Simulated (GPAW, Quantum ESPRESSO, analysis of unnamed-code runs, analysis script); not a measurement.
## Ge_Al in Al2O3 (R-3c): levels and formation energies (Quantum ESPRESSO)

The cell holds 80 atoms: 31 Al, 1 Ge and 48 O. Its edges and angles: a = 10.292 Å, b = 10.292 Å, c = 10.292 Å, α = 55.4°, β = 55.4°, γ = 55.4°. It derives from Al2O3 (space group R-3c). Nearest the centre at fractional (0.426, 0.426, 0.426): Ge2 at 0.11 Å, O20 at 2.00 Å, O49 at 2.01 Å, O26 at 2.01 Å, O18 at 2.06 Å, O25 at 2.06 Å, O47 at 2.06 Å, Al1 at 2.65 Å.

```yaml
method: Quantum ESPRESSO plane-wave DFT, PBEsol, GBRV 1.5 PBEsol potentials; relaxation of all atoms of a defect supercell (and 2 further levels or steps)
program: Quantum ESPRESSO 7.5 and analysis script
settings_of_one_run: k points one point (1/4, 1/4, 1/4), cutoff 544.228 eV, 202 bands, valence Ge: 14.0, Al: 3.0, O: 6.0 e, potential kinds Ge: us, Al: us, O: us, pp set GBRV 1.5 PBEsol, ecut scale 0.9, cell from relaxed with Quantum ESPRESSO at this level in an earlier run
cost: 2 runs, 37 min in all on 4 MPI ranks of Arm Neoverse V1, shared host (the runs of this entry)
notes: The program’s warnings: the system is metallic, specify occupations. What this leaves open: one k-point off the zone centre stands for the whole zone; PBEsol makes the gap too small and tends to spread out bound carriers.
gap_of_the_host: 5.99 eV
level_plus_1_over_0: 4.43 eV above the valence top
formation_energy_at_charge_plus_1_fermi_level_at_the_valence_top_the_exchanged_atoms_from_their_elements: 1.67 eV
formation_energy_at_charge_0_fermi_level_at_the_valence_top_the_exchanged_atoms_from_their_elements: 6.10 eV
```

With Quantum ESPRESSO, Ge_Al has (+1/0) at 4.43 eV above the valence top, in a gap of 5.99 eV (charges 0 to +1 were run). The largest correction, 0.332 eV at charge +1, is 0.227 eV from the point charge and 0.104 eV from the shift.

[Logs are printed without paths, hosts, clocks, repeated set-up lines and the standing remarks that a program may print on its own settings, such as how far it seeks lower states.]

[Hosts, paths, dates, database ids (printed as entryN), source tags and the programs' standing remarks are cut or masked in the printed files.]
